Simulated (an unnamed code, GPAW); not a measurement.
# Energy-loss spectra of BiP (model structure) at finite momentum

What would EELS show for BiP (model structure) at finite q? The cell was made here by substitution or stacking, whether or not such a phase is known. The cell is first relaxed with the unnamed code.

Method: DFT, revPBE, plane-wave PAW (GPAW data sets), scalar-relativistic, RPA, finite momentum transfer, in GPAW 26.7.0.

**1. Set-up**

The cell holds 2 atoms: 1 Bi and 1 P. Its edges and angles: a = 4.111 Å, b = 4.111 Å, c = 26.508 Å, α = 90.0°, β = 90.0°, γ = 60.0°. All As replaced by Bi in a single layer of AsP. Vacuum lies along c. The height across the vacuum is the one that the program set for its solve, not the one typed.

**2. Relaxation**

The structure was built or cut out here, so it is relaxed before any spectrum is computed.

This step: DFT, revPBE, plane-wave PAW, default files, scalar-relativistic, relaxation (unnamed code).

input.yaml

```yaml
crystal:
  lattice:
    - [4.1108635524, -2.9e-09, 0.0]
    - [2.0554317787, 3.5601122665, 0.0]
    - [0.0, 0.0, 17.21363121]
  atoms:
    - { symbol: Bi, position: [0.6666666667, 0.6666666667, 0.53932318] }
    - { symbol: P, position: [0.0, 0.0, 0.46067682] }
  periodic: [true, true, false]
kpoints:
  mp_grid: { grid: [6, 6, 1] }
scf:
  occupations: { method: fermi_dirac, width: 0.05 }
hamiltonian:
  xc: revpbe
output:
  forces: true
  stress: true
relax:
  f_tol: 0.02
  max_steps: 50
  cell: {}
```

Launch:

```bash
dft run input.yaml --threads 1 --pin off --max-ram 4096MiB --backend cpu --events-out ev --progress --plain --runs-dir out
```

Numbers of over 12 decimals in the logs are rounded to 6 here.

The log of the run:

```text
[...]
--- Relaxed structure (6 steps of the walk, 5 accepted, 1 SCFs on fresh bases) ---
  F+E_penalty+E_count = -13165.31340176 eV   max|allowed force component| = 4.080e-3 eV/Å   (the final SCF, on the basis selected at the relaxed cell)
  cell:  # Å, volume = 352.8566 Å³
    - [3.920566, -2.75943764264818e-9, 0]
    - [1.960283, 3.395310, 0]
    - [0, 0, 26.507579]
  atoms:
    - { symbol: Bi, position: [0.666667, 0.666667, 0.352394] }
    - { symbol: P, position: [1.2335811386160037e-17, 0, 0.296991] }
[key lines of the parts left out:]
SCF converged after 7 iterations
Free energy (F): -13165.313402 eV
Fermi energy:    -4.436411 eV
P = ½ c Tr σ = -0.0014 N/m
```

Wall time 27 s (1 thread of Arm Neoverse V1, shared host); peak memory 0.52 GiB.

With the open boundary the program solves in a cell lengthened to 26.5 Å along the normal; volumes below are of that cell.

Relaxation path:

| step | energy less that of the first step (eV) | largest force component (eV/Å) | volume (Å³) |
| --- | --- | --- | --- |
| 1 | 0.0000 | 0.3922 | 387.94 |
| 2 | 0.0312 | 1.3773 | 363.62 |
| 3 | -0.0536 | 0.0702 | 376.06 |
| 4 | -0.0677 | 0.1045 | 370.90 |
| 5 | -0.0914 | 0.0575 | 351.15 |
| 6 | -0.0918 | 0.0042 | 352.86 |
| 7* | -0.0910 | 0.0041 | 352.86 |

Relaxation steps marked * repeat the geometry before them on a plane-wave basis chosen anew for their cell, so energy and pressure can jump there. Relaxation step 2 was tried and not accepted.

The run keeps the 6 symmetry operations that it works with, so distortions that break them were not tested.

| cell as run | before | after | change |
| --- | --- | --- | --- |
| a (Å) | 4.111 | 3.921 | -4.6 % |
| b (Å) | 4.111 | 3.921 | -4.6 % |

The atoms that moved most (Å, along periodic axes as changes of fractional coordinates times the final cell, across vacuum about the mean position):

| atom | dx | dy | dz | length |
| --- | --- | --- | --- | --- |
| Bi1 | 0.000 | 0.000 | 0.057 | 0.057 |
| P2 | 0.000 | 0.000 | -0.057 | 0.057 |

Final coordinates:

```cif
data_structure
_symmetry_space_group_name_H-M 'P 1'
_symmetry_Int_Tables_number 1
_cell_length_a 3.9206
_cell_length_b 3.9206
_cell_length_c 26.5076
_cell_angle_alpha 90.000
_cell_angle_beta 90.000
_cell_angle_gamma 60.000
_cell_volume 352.86
loop_
_atom_site_label
_atom_site_type_symbol
_atom_site_fract_x
_atom_site_fract_y
_atom_site_fract_z
_atom_site_occupancy
Bi1 Bi 0.66667 0.66667 0.35239 1
P2 P 0.00000 0.00000 0.29699 1
```

The relaxation ends with a largest force component of 0.0041 eV/Å.

**3. Ground state**

First the ground state: is it a metal or has it a gap?

This step: DFT, revPBE, plane-wave PAW (GPAW data sets), scalar-relativistic, ground state (GPAW 26.7.0).

The cell differs from the one that the last finished run ended in (c 26.508 → 17.214 Å).

gs.py

```python
from ase import Atoms
from ase.dft.bandgap import bandgap
from gpaw import GPAW, PW, FermiDirac

atoms = Atoms(['Bi', 'P'],
              cell=[[3.920566286267, -0.000000002757, 0.000000000000],
                    [1.960283145521, 3.395309999750, 0.000000000000],
                    [0.000000000000, 0.000000000000, 17.213631210000]],
              scaled_positions=[[0.666666666667, 0.666666666667, 0.542658543200],
                                [0.000000000000, 0.000000000000, 0.457341456800]],
              pbc=[True, True, False])
atoms.calc = GPAW(mode=PW(450), xc='revPBE', kpts={'size': (7, 7, 1), 'gamma': True},
                  occupations=FermiDirac(0.05), maxiter=150, txt='gs.txt')
print('energy (eV)', atoms.get_potential_energy())
print('Fermi level (eV)', atoms.calc.get_fermi_level())
print('valence electrons', atoms.calc.get_number_of_electrons())
print('gap (eV)', bandgap(atoms.calc, output=None)[0])
print('direct gap (eV)', bandgap(atoms.calc, direct=True, output=None)[0])
atoms.calc.write('gs.gpw')
```

Launch:

```bash
OMP_NUM_THREADS=1 python gs.py
```

The log of the run:

```text
__  _  _
 | _ |_)|_||  |
 |__||  | ||/\| - 26.7.0

Versions:
  Python: 3.12.14
  ASE:    3.29.0
  Numpy:  2.5.5
  Scipy:  1.18.1
  Libxc:  7.0.0

Input parameters:
  mode=PW(ecut=450.000000),
  kpts=MonkhorstPack(size=(7, 7, 1), gamma=True),
  maxiter=150,
  occupations=Occupations(name='fermi-dirac', width=0.05, fixmagmom=False),
  xc=XC(name='revPBE')

Diagonalizing LCAO Hamiltonian
Converting LCAO to pw mode

[...]
|          3 |       -24.944 |     2.000 |
[...]
|         11 |         0.889 |     0.000 |
|         12 |         0.889 |     0.000 |

Gap: 1.474 eV
Transition (v -> c):
  (s=0, k=0, n=9, [0.00, 0.00, 0.00]) -> (s=0, k=0, n=10, [0.00, 0.00, 0.00])
No difference between direct/indirect transitions
vacuum-level: 2.512  # V

--- standard output ---
energy (eV) -9.084929
Fermi level (eV) -1.910908
valence electrons 20.0
gap (eV) 1.474274
direct gap (eV) 1.474274
[key lines of the parts left out:]
Converged in 11 steps
Free energy:      -9.084929
dipole moment: (-13.357415, -7.711907, 0.144557)  # |e|*Ang
```

This step gave:

- energy: -9.085 eV
- Fermi energy: -1.911 eV
- gap on the k-mesh: 1.474 eV
- direct gap on the mesh: 1.474 eV
- electrons: 20

There is a gap, 1.47 eV on this mesh (points off the mesh can give less).

**4. Bands for the response**

At the fixed density, many empty bands are solved on the mesh of the response, since the spectrum sums over them.

This step: DFT, revPBE, plane-wave PAW (GPAW data sets), scalar-relativistic, bands at fixed density (GPAW 26.7.0).

nscf.py

```python
from ase.dft.bandgap import bandgap
from gpaw import GPAW, FermiDirac

calc = GPAW('gs.gpw').fixed_density(kpts={'size': (24, 24, 1), 'gamma': True}, nbands=50, convergence={'bands': 44},
                                    occupations=FermiDirac(0.001), txt='nscf.txt')
print('gap (eV)', bandgap(calc, output=None)[0])
print('direct gap (eV)', bandgap(calc, direct=True, output=None)[0])
print('top band over the Fermi level (eV)', min(calc.get_eigenvalues(kpt=k)[43] for k in range(len(calc.get_ibz_k_points()))) - calc.get_fermi_level())
calc.write('full.gpw', mode='all')
```

Launch:

```bash
OMP_NUM_THREADS=1 python nscf.py
```

The log of the run:

```text
Diagonalizing LCAO Hamiltonian
Converting LCAO to pw mode
convergence criteria:
- Maximum integral of absolute [eigenst]ate change: 4e-08 eV^2 / valence electron
maximum number of iterations: 150

SCF iterations
|iter     |      energy | eigst |  dens |
|iter:   1||             | +3.56 |       |
|iter:   2||             | +2.08 |       |
|iter:   3||             | +1.03 |       |
[...]
|iter:  12||             | -6.30 |       |
|iter:  13||             | -6.89 |       |
|iter:  14||             | -7.47c|       |
SCF steps: 14
  __  _  _
 | _ |_)|_||  |
 |__||  | ||/\| - 26.7.0

Versions:
  Python: 3.12.14
  ASE:    3.29.0
  Numpy:  2.5.5
  Scipy:  1.18.1
  Libxc:  7.0.0

Input parameters:
  mode=PW(ecut=450.000000),
  convergence={'bands': 44},
  gpts=array([20, 20, 90]),
  kpts=MonkhorstPack(size=(24, 24, 1), gamma=True),
  maxiter=150,
  nbands=50,
  occupations=Occupations(name='fermi-dirac', width=0.001, fixmagmom=False),
  parallel={},
  xc=XC(name='revPBE')

--- standard output ---
gap (eV) 1.474274
direct gap (eV) 1.474274
top band over the Fermi level (eV) 16.525691
```

**5. Loss at finite momentum**

The inverse dielectric function at finite momentum is what electrons and inelastic X-rays measure.

This step: DFT, revPBE, plane-wave PAW (GPAW data sets), scalar-relativistic, RPA, finite momentum transfer (GPAW 26.7.0).

eels.py

```python
import numpy as np
from gpaw.response.df import DielectricFunction

df = DielectricFunction('full.gpw', frequencies={'type': 'nonlinear', 'domega0': 0.03, 'omega2': 8},
                        ecut=30,
                        eta=0.1,
                        nbands=44,
                        truncation='2D',
                        txt='df.txt')
for i, q_c in enumerate([[0.0416666667, 0.0416666667, 0.0000000000], [0.0833333333, 0.0833333333, 0.0000000000], [0.2083333333, 0.2083333333, 0.0000000000], [0.3333333333, 0.3333333333, 0.0000000000], [0.5000000000, 0.5000000000, 0.0000000000]]):
    df.get_eels_spectrum(xc='RPA', q_c=np.array(q_c), filename=f'eels_{i}.csv')
```

Launch:

```bash
OMP_NUM_THREADS=1 python eels.py
```

The log of the run:

```text
Using integrator: PointIntegrator
NonLinearFrequencyDescriptor(from 0.000 to 41.402 eV, 440 points)
Nonperiodic BCs:  [False False  True]
Using integrator: PointIntegrator
NonLinearFrequencyDescriptor(from 0.000 to 41.402 eV, 440 points)
Nonperiodic BCs:  [False False  True]

Calculating chi0 body with:
    Ground state adapter containing:
    Number of spins: 1
    Number of kpoints: 576
    Number of irreducible kpoints: 61
    Number of completely occupied states: 10
    Number of partially occupied states: 10

    Linear response parametrization:
    q_c: [0.0416666667, 0.0416666667, 0.0]
    Number of frequency points: 440
    Planewave cutoff: 30.0
    Number of bands: 44
    Number of planewaves: 81
    Broadening (eta): 0.1

Integrating chi0 body.

Symmetries of q_c:
    Direct symmetries (Uq -> q): 2
    Indirect symmetries (TUq -> q): 0
In total 2 allowed symmetries.

300 groups of equivalent kpoints. 47.916667% reduction.

Integral kind: spectral function
```

Numbers from this step:

| Quantity | Value |
| --- | --- |
| centre of weight of the strongest loss peak in the window | 6.122 eV |

The loss function −Im 1/ε(q,E) has structure finer than the step of the table below, so its rows give means over 0.5 eV, whole bins alone (the curve runs from 0 to 16.4 eV). Peaks (eV: height): q = 0.08 Å⁻¹ 5.92: 3.38; q = 0.15 Å⁻¹ 6.93: 1.59, 8.27: 1.44; q = 0.39 Å⁻¹ 7.38: 0.714, 11.79: 0.697; q = 0.62 Å⁻¹ 7.67: 0.483; q = 0.93 Å⁻¹ 7.61: 0.294.

The momentum lies along (0.87, 0.50, 0.00); shown as far as the bands summed reach, 16 eV; for a sheet the height is as the program scales it. Loss function −Im 1/ε(q,E) against energy loss; means over each step:

| energy loss (eV) | q = 0.08 Å⁻¹ | q = 0.15 Å⁻¹ | q = 0.39 Å⁻¹ | q = 0.62 Å⁻¹ | q = 0.93 Å⁻¹ |
| --- | --- | --- | --- | --- | --- |
| 0.5 | 0.00527 | 0.00221 | 8.5e-4 | 5.8e-4 | 4.0e-4 |
| 1.0 | 0.0133 | 0.00520 | 0.00202 | 0.00136 | 9.5e-4 |
| 1.5 | 0.0601 | 0.0140 | 0.00566 | 0.00343 | 0.00253 |
| 2.0 | 0.171 | 0.0726 | 0.0315 | 0.0192 | 0.0119 |
| 2.5 | 0.271 | 0.120 | 0.0502 | 0.0426 | 0.0242 |
| 3.0 | 0.428 | 0.141 | 0.0452 | 0.0338 | 0.0279 |
| 3.5 | 0.498 | 0.164 | 0.0475 | 0.0450 | 0.0345 |
| 4.0 | 0.783 | 0.266 | 0.0724 | 0.0550 | 0.0499 |
| 4.5 | 0.963 | 0.341 | 0.0953 | 0.0592 | 0.0639 |
| 5.0 | 1.10 | 0.360 | 0.110 | 0.0751 | 0.0726 |
| 5.5 | 1.78 | 0.443 | 0.124 | 0.0884 | 0.103 |
| 6.0 | 3.01 | 0.912 | 0.182 | 0.100 | 0.0869 |
| 6.5 | 2.39 | 1.25 | 0.274 | 0.158 | 0.115 |
| 7.0 | 1.61 | 1.55 | 0.469 | 0.315 | 0.139 |
| 7.5 | 1.31 | 1.32 | 0.625 | 0.464 | 0.254 |
| 8.0 | 1.19 | 1.32 | 0.480 | 0.328 | 0.222 |
| 8.5 | 0.898 | 1.25 | 0.513 | 0.204 | 0.137 |
| 9.0 | 0.666 | 0.911 | 0.455 | 0.221 | 0.128 |
| 9.5 | 0.730 | 0.891 | 0.420 | 0.196 | 0.109 |
| 10.0 | 0.673 | 0.921 | 0.503 | 0.223 | 0.118 |
| 10.5 | 0.550 | 0.816 | 0.544 | 0.246 | 0.134 |
| 11.0 | 0.449 | 0.704 | 0.527 | 0.272 | 0.135 |
| 11.5 | 0.384 | 0.632 | 0.611 | 0.278 | 0.136 |
| 12.0 | 0.306 | 0.482 | 0.678 | 0.316 | 0.141 |
| 12.5 | 0.247 | 0.383 | 0.619 | 0.344 | 0.153 |
| 13.0 | 0.216 | 0.320 | 0.597 | 0.374 | 0.184 |
| 13.5 | 0.191 | 0.269 | 0.507 | 0.422 | 0.192 |
| 14.0 | 0.194 | 0.263 | 0.471 | 0.415 | 0.206 |
| 14.5 | 0.183 | 0.245 | 0.419 | 0.419 | 0.220 |
| 15.0 | 0.189 | 0.249 | 0.423 | 0.422 | 0.244 |
| 15.5 | 0.178 | 0.224 | 0.369 | 0.388 | 0.261 |
| 16.0 | 0.202 | 0.253 | 0.395 | 0.421 | 0.296 |

**6. Outcome**

- centre of weight of the strongest loss peak in the window (loss at finite momentum, q = 0.08 per Å): 6.12 eV

**Reading.** At q = 0.08 Å⁻¹ the loss function has distinct maxima near 5.9 eV and 9.6 eV. Heights and fine structure depend on the k-mesh and the broadening typed. Spin-orbit coupling is left out although heavy atoms are present. The window ends at 16 eV, and stronger loss can lie above it. Excitons are missing, and the revPBE gap shifts the onset of loss.

[Machine, clock and banner lines and Python warnings are left out of the logs.]

[Logs are printed without paths, hosts, clocks, repeated set-up lines and the standing remarks that a program may print on its own settings, such as how far it seeks lower states.]

[Hosts, paths, dates, database ids (printed as entryN), source tags and the programs' standing remarks are cut or masked in the printed files.]
